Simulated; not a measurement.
# EuNbO3: unfolded bands, part 2 of 2

Wanted: the spectral function A(k,E) of EuNbO3 along the parent's path. Spin–orbit coupling is left out of the bands unless a step names it.

DFT, LDA+U, plane-wave PAW, default files, scalar-relativistic.

So far: The starting structure; Unfolding onto the small cell.

### Step 2. Unfolding onto the small cell (continued)

Peaks of A(k,E) at the labelled points: for each region the eleven nearest the zero at most, each over 6 % of that point's highest, and the highest may be left out; weight and spread sum the levels within three half widths or 0.3 eV, so near peaks share levels. Peaks of the spectral function:

```
point  weight on  E (eV)  A (1/eV)  weight near the peak  rms spread of levels (eV)
    Γ      total   -5.06     9.935                 5.404                      0.131
    Γ      total   -4.82     9.753                 5.404                      0.131
    Γ      total    -4.1      18.2                  5.97                       0.05
    Γ      total   -2.46     13.15                 7.058                      0.117
    Γ      total    -2.3     12.54                 6.053                      0.092
    Γ      total   -1.28     16.82                  5.79                      0.035
    X      total   -5.24     1.992                 0.447                      0.074
    X      total   -4.84     1.421                 0.391                      0.127
    X      total   -4.32     11.84                 3.671                       0.01
    X      total   -2.62     13.78                 6.993                       0.11
    X      total   -0.98     3.759                 1.999                      0.125
    X      total   -0.74     3.737                 1.999                      0.125
    M      total   -5.08     8.144                 5.242                      0.158
    M      total   -4.82     7.144                 3.567                      0.118
    M      total   -4.32     1.927                 0.376                      0.005
    M      total   -3.82     5.649                 1.681                       0.01
    M      total   -2.58     17.72                 7.008                       0.06
    R      total   -5.74     1.039                 0.404                      0.083
    R      total   -5.06     1.233                 0.596                       0.13
    R      total   -4.82     1.408                 0.596                       0.13
    R      total   -4.02     10.96                 5.737                      0.116
    R      total    -3.8     9.917                 5.428                      0.111
    R      total   -2.66     11.22                 4.012                      0.075
    R      total   -2.34     10.87                  3.95                      0.074
    R      total   -1.26     0.804                  0.21                      0.033
```

The DOS has structure finer than the step of the table below, so its rows give means over 1 eV, whole bins alone (the curve runs from -22.7 to 0.375 eV). Peaks (eV: height): total -20.0: 12.5, -17.7: 14.2, -4.7: 14.4, -2.6: 57.5; O 2p -8.1: 7.00, -6.9: 6.75, -6.4: 8.47, -4.7: 12.8; Eu 4f -2.6: 56.5; Nb 4d -19.6: 1.57, -8.1: 3.31, -6.4: 1.93, 0.2: 2.33; Eu 5d -19.2: 0.397, -6.4: 0.741, -6.1: 0.726, -4.7: 0.452.

* holds the states left over by the projection beside any projected weight of its own, shared among the starred shells. DOS against E, zero at the Fermi level; means over each step; 7 of 12 lines; values in states/eV/cell:

```
E (eV)  total    O 2p    Eu 4f    Nb 4d    Eu 5d    Nb 5s   Eu 6p*
   -22      0       0        0        0        0        0        0
   -21   2.20  0.0139   5.3e-4   0.0659   0.0527    0.206        0
   -20   8.72  0.0485  0.00864    0.593    0.229    0.231        0
   -19   6.98  0.0191  0.00945    0.274    0.260   0.0838        0
   -18   4.45  0.0599   9.3e-4   0.0450   0.0170  0.00172        0
   -17   1.65  0.0114   3.3e-4  0.00772  0.00465  0.00229        0
   -16      0       0        0        0        0        0        0
   -15      0       0        0        0        0        0        0
   -14      0       0        0        0        0        0        0
   -13      0       0        0        0        0        0        0
   -12      0       0        0        0        0        0        0
   -11      0       0        0        0        0        0        0
   -10      0       0        0        0        0        0        0
    -9      0       0        0        0        0        0        0
    -8   5.69    3.67   0.0155     1.46    0.181    0.174   0.0285
    -7   7.84    5.42   0.0368     1.59    0.339   0.0983    0.117
    -6   8.02    6.16   0.0865    0.909    0.505   0.0512   0.0768
    -5   9.83    8.62    0.218    0.259    0.343   0.0399   0.0874
    -4   4.62    4.23    0.142   0.0499    0.109  0.00141   0.0249
    -3   10.1   0.148     9.83   0.0451   0.0203  0.00205  0.00293
    -2   3.94   0.252     3.63   0.0224   0.0150   4.3e-4  0.00247
    -1  0.881  0.0550   0.0148    0.754   0.0489   4.1e-4  0.00289
```

Simulated valence spectra by photon energy, shown to 13 eV, since a deeper line would dwarf them at some energies; the 100 % can be that line's tail at the edge; this run's widths, added to any smearing of the DOS itself: Gaussian 0.3 eV, Lorentzian 0.1 eV plus 0.03 an eV of depth. Intensity against binding energy, zero at the Fermi level; values in % of the maximum within 13 eV:

```
binding energy (eV)  21.2 eV  100 eV  250 eV  1486.7 eV  8047.8 eV
                 -1    0.671   0.190   0.158      0.184      0.555
                  0     18.3   0.739   0.823       1.58       4.04
                  1     14.5    1.02    1.15       1.78       3.85
                  2     3.82    7.78    7.61       7.63       8.18
                  3     6.49    15.7    15.4       15.4       16.1
                  4     42.5    8.08    2.89       2.36       5.18
                  5     82.6    13.6    3.94       3.37       12.3
                  6     78.4    10.4    3.04       3.65       18.0
                  7     78.6    8.68    2.72       3.63       15.7
                  8     64.6    6.36    2.12       2.99       12.3
                  9     4.84   0.563   0.212      0.320       2.17
                 10     1.67   0.237   0.102      0.185       1.93
                 11    0.897   0.154  0.0736      0.167       2.23
                 12        -   0.122  0.0637      0.181       2.85
```

Maxima picked by a test of local sharpness, so broad peaks and shoulders can be missing; peaks within 0.45 eV of a curve's cut are left out. Valence peaks, by row:

```
photon energy (eV)  binding energy (eV)  height (% of the maximum within 13 eV)  main shell  its share (%)
              21.2                  7.7                                   71.55        O 2p          58.56
              21.2                  6.4                                   94.01        O 2p          67.61
              21.2                  4.7                                     100        O 2p          91.25
              21.2                 2.55                                   26.37       Eu 4f          61.82
              21.2                  0.3                                   30.44       Nb 4d          88.69
               100                19.45                                   6.646        O 2s          88.41
               100                 6.25                                   11.33        O 2p          92.75
               100                  4.7                                   16.56        O 2p          90.21
               100                  2.6                                     100       Eu 4f          98.85
               250                19.45                                   4.228        O 2s          80.02
               250                 4.65                                   4.738        O 2p          63.75
               250                  2.6                                     100       Eu 4f          99.69
              1487                 20.1                                    16.4       Eu 5p          66.19
              1487                17.65                                   16.06       Eu 5p          89.18
              1487                  6.4                                   4.359       Nb 4d          41.71
              1487                  2.6                                     100       Eu 4f          99.59
              8048                 20.2                                   319.6       Eu 5p          88.69
              8048                17.65                                   378.5       Eu 5p          96.87
              8048                 6.25                                    19.8       Nb 4p          36.83
              8048                 4.75                                   13.95       Nb 4p          35.14
              8048                  2.6                                     100       Eu 4f          97.94
              8048                  0.3                                   6.415       Nb 4d          71.94
```

The intensity has structure finer than the step of the table below, so its rows give means over 1 eV, whole bins alone (the curve runs from -22.7 to 1.38 eV). Peaks (eV: height): Nb L-beta2 -19.6: 25.1, -7.1: 100.0, -0.5: 59.5; O K -6.3: 71.6, -4.7: 99.6; O K, E along x -6.3: 72.0, -4.7: 99.1; O K, E along y -6.3: 70.7, -4.6: 100; O K, E along z -6.3: 72.2, -4.7: 99.6.

Shapes are the site's partial DOS without matrix elements, which overweights lines from ligand s bands. Table of intensity by emission energy less the core level's binding energy, zero at the Fermi level; means over each step; values in % of the unpolarised maximum:

```
emission energy less the core level's binding energy (eV)  Nb L-beta2    O K  O K, E along x  O K, E along y  O K, E along z
                                                      -22        6.77  0.106           0.105           0.106           0.107
                                                      -21        13.7  0.272           0.268           0.273           0.276
                                                      -20        23.0  0.452           0.453           0.438           0.464
                                                      -19        20.8  0.335           0.330           0.334           0.341
                                                      -18        11.9  0.544           0.542           0.528           0.561
                                                      -17        6.95  0.362           0.352           0.365           0.369
                                                      -16        4.73  0.209           0.208           0.209           0.211
                                                      -15        4.05  0.228           0.228           0.228           0.229
                                                      -14        4.16  0.282           0.282           0.282           0.283
                                                      -13        4.90  0.372           0.371           0.372           0.372
                                                      -12        6.48  0.523           0.523           0.523           0.523
                                                      -11        9.73  0.808           0.808           0.809           0.808
                                                      -10        17.3   1.48            1.48            1.49            1.48
                                                       -9        38.5   4.73            4.70            4.81            4.69
                                                       -8        80.8   35.5            35.4            35.5            35.5
                                                       -7        97.9   56.6            56.7            56.3            56.9
                                                       -6        73.5   64.4            64.3            64.3            64.5
                                                       -5        41.4   81.9            82.1            81.8            81.9
                                                       -4        24.2   47.2            47.0            47.6            46.8
                                                       -3        18.9   5.94            5.94            5.97            5.91
                                                       -2        24.9   3.72            3.72            3.72            3.72
                                                       -1        48.7   1.53            1.53            1.51            1.55
                                                        0        48.6   1.82            1.73            1.72            1.73
```

Window up to 0.4 eV. Shell moments, by row:

```
element  shell  occupied states an atom  centre of occupied part (eV)  rms width of occupied part (eV)  centre up to the window's top (eV)  rms width up to the window's top (eV)
     Eu     6s                   0.2606                        -11.25                            6.503                              -11.07                                  6.609
     Eu     5p                    5.841                        -18.95                            1.266                              -18.95                                  1.266
     Eu    6p*                   0.1744                        -5.906                            1.452                              -5.729                                  1.762
     Eu     5d                     1.09                        -9.251                            6.283                              -8.913                                  6.417
     Eu     4f                    7.006                        -2.677                           0.8207                              -2.675                                 0.8246
     Nb     5s                   0.4472                        -14.79                            6.563                              -14.75                                  6.601
     Nb     4p                   0.2779                        -12.82                            6.715                              -12.82                                  6.715
     Nb    5p*                  0.06082                        -5.026                            1.715                               -4.63                                  2.157
     Nb     4d                     3.48                        -7.195                            5.762                              -6.242                                  5.925
      O     2s                    1.639                        -19.03                            2.324                              -19.02                                  2.361
      O     2p                    4.807                        -5.833                            1.654                              -5.787                                  1.731
```

Recipe: projected DOS times atomic cross section and asymmetry factor (unpolarised light, 54.7° from the beam), occupied states only, Fermi edge at 300 K, a Lorentzian width of 0.1 eV growing by 0.03 eV per eV of binding energy, and a resolution of 0.3 eV. Curves are cut 10 eV under the photon energy, above any shell that the free atom's threshold puts out of reach, or at the lower edge of the window: 11.2 eV at 21.2 eV, 22.8 eV at 100 eV, 22.8 eV at 250 eV, 22.8 eV at 1486.7 eV and 22.8 eV at 8047.8 eV. A star in tables and legends marks shells that hold the states left over by the projection (0.3 % of the filled ones), a stand-in for orbitals that the files don't project on. Matrix elements of the solid and inelastic losses aren't modelled, nor non-dipole terms, which matter above 3 keV.

Share of each shell in the spectrum's area (%), by photon energy:

```
shell  21.2 eV  100 eV  250 eV  1486.7 eV  8047.8 eV
Eu 5p      0.0     2.8     3.5       28.8       78.7
Eu 5d      3.7     0.1     0.2        1.7        1.3
Eu 4f      2.5    48.9    72.0       45.0        4.7
Nb 4p      0.0     0.2     0.4        2.1        2.8
Nb 4d     26.1     0.7     3.9        6.4        1.6
 O 2s      0.0    11.2     9.4       13.0        9.1
 O 2p     67.7    36.0    10.6        2.6        0.3
```

Cross sections used, in Mb an electron:

```
shell  21.2 eV  100 eV  250 eV  1486.7 eV  8047.8 eV
Eu 5p        -   0.055   0.019     0.0017     5.3e-5
Eu 5d      2.6   0.013  0.0051     5.5e-4     4.7e-6
Eu 4f     0.21    0.80    0.31     0.0022     2.6e-6
Nb 4p        -   0.070   0.041     0.0026     4.0e-5
Nb 4d      5.1   0.023   0.034     6.5e-4     1.8e-6
 O 2s        -    0.26   0.059     9.4e-4     7.3e-6
 O 2p      2.7    0.29   0.023     6.3e-5     9.4e-8
```

At this lattice the functional leaves a pressure of -5.9 GPa, which narrows the bands against the functional's own equilibrium. At the Fermi level the DOS is 2.59 states/eV a cell, and on the broadened curves Nb 4d holds 77 % of the total there.

### Step 3. What came out

| Item | Value |
| --- | --- |
| least gap of the main run, on its meshes and path | under 0.05 eV or none |
| weight of the stored levels near the edges (6 eV each way at most) held by levels of under half a state | 4 %, in 2.5 levels a point |
| strongest listed peak within 13 eV of the zero, at 1486.7 eV | 2.6 eV binding, mostly Eu 4f |
| strongest listed peak within 13 eV of the zero, at 21.2 eV | 4.7 eV binding, mostly O 2p |
| Eu 4f centre of the filled part | -2.68 eV (7.0 states an atom) |

In EuNbO3, 85 % of the unfolded weight of the stored levels near the edges (6 eV each way at most) lies in levels of weight 0.8 or more, which follow one band of the small cell, and 4 % in levels under 0.5 (counting the strongest levels, 40 or so a point); close or degenerate levels can share a band's weight without a visible splitting, and the cell has no clear gap on its mesh. At 21.2 eV the valence spectrum has its highest listed peaks within 10.8 eV at 0.3 eV (Nb 4d), 2.5 eV (Eu 4f), 4.7 eV (O 2p), 6.4 eV (O 2p) and 7.7 eV (O 2p). At 1486.7 eV the valence spectrum has its highest listed peak within 13 eV at 2.6 eV (Eu 4f). The shell named is the one with most of the intensity, cross sections included, not always the one with most states there. The Nb 4d share drops to 1 % at 100 eV: its radial node makes the dipole matrix element pass through a Cooper minimum near there. The state is magnetic, reached from one typed start; no other magnetic start was tried. Band theory can't give the multiplets or the screened and unscreened peaks that open f shells show in photoemission, so the f part is a rough guide. Spin–orbit coupling is left out, which matters for the heavy atoms here. The cell isn't relaxed at this level (forces up to 0.35 eV/Å). The small cell is a construct: the lattice that results if the sites told apart by the superstructure are taken as alike. No such crystal need exist. Point labels of the unfolded spectra are those of the small cell's ideal zone; band tables of other cells use their own zones, and a strained cell shifts the points a little. In an ordered cell, fractional weights come from the new period, which folds the small cell's bands onto each other and mixes them.

The run (SCF, states at listed k-points, bands and DOS, LDA+U, spin-polarised, EuNbO3, 10 atoms, k-mesh 6×6×6, cutoff 420 eV, dense mesh 10×10×10) took 75 s on 4 threads of Arm Neoverse V2, shared host.

[Logs are printed without paths, hosts, clocks, repeated set-up lines and the standing remarks that a program may print on its own settings, such as how far it seeks lower states.]

[Hosts, paths, dates, database ids (printed as entryN), source tags and the programs' standing remarks are cut or masked in the printed files.]

[Maps of the electrostatic potential energy from the program leave out the sawtooth potential of an applied field or a dipole correction, so their vacuum need not be flat; work functions include it.]
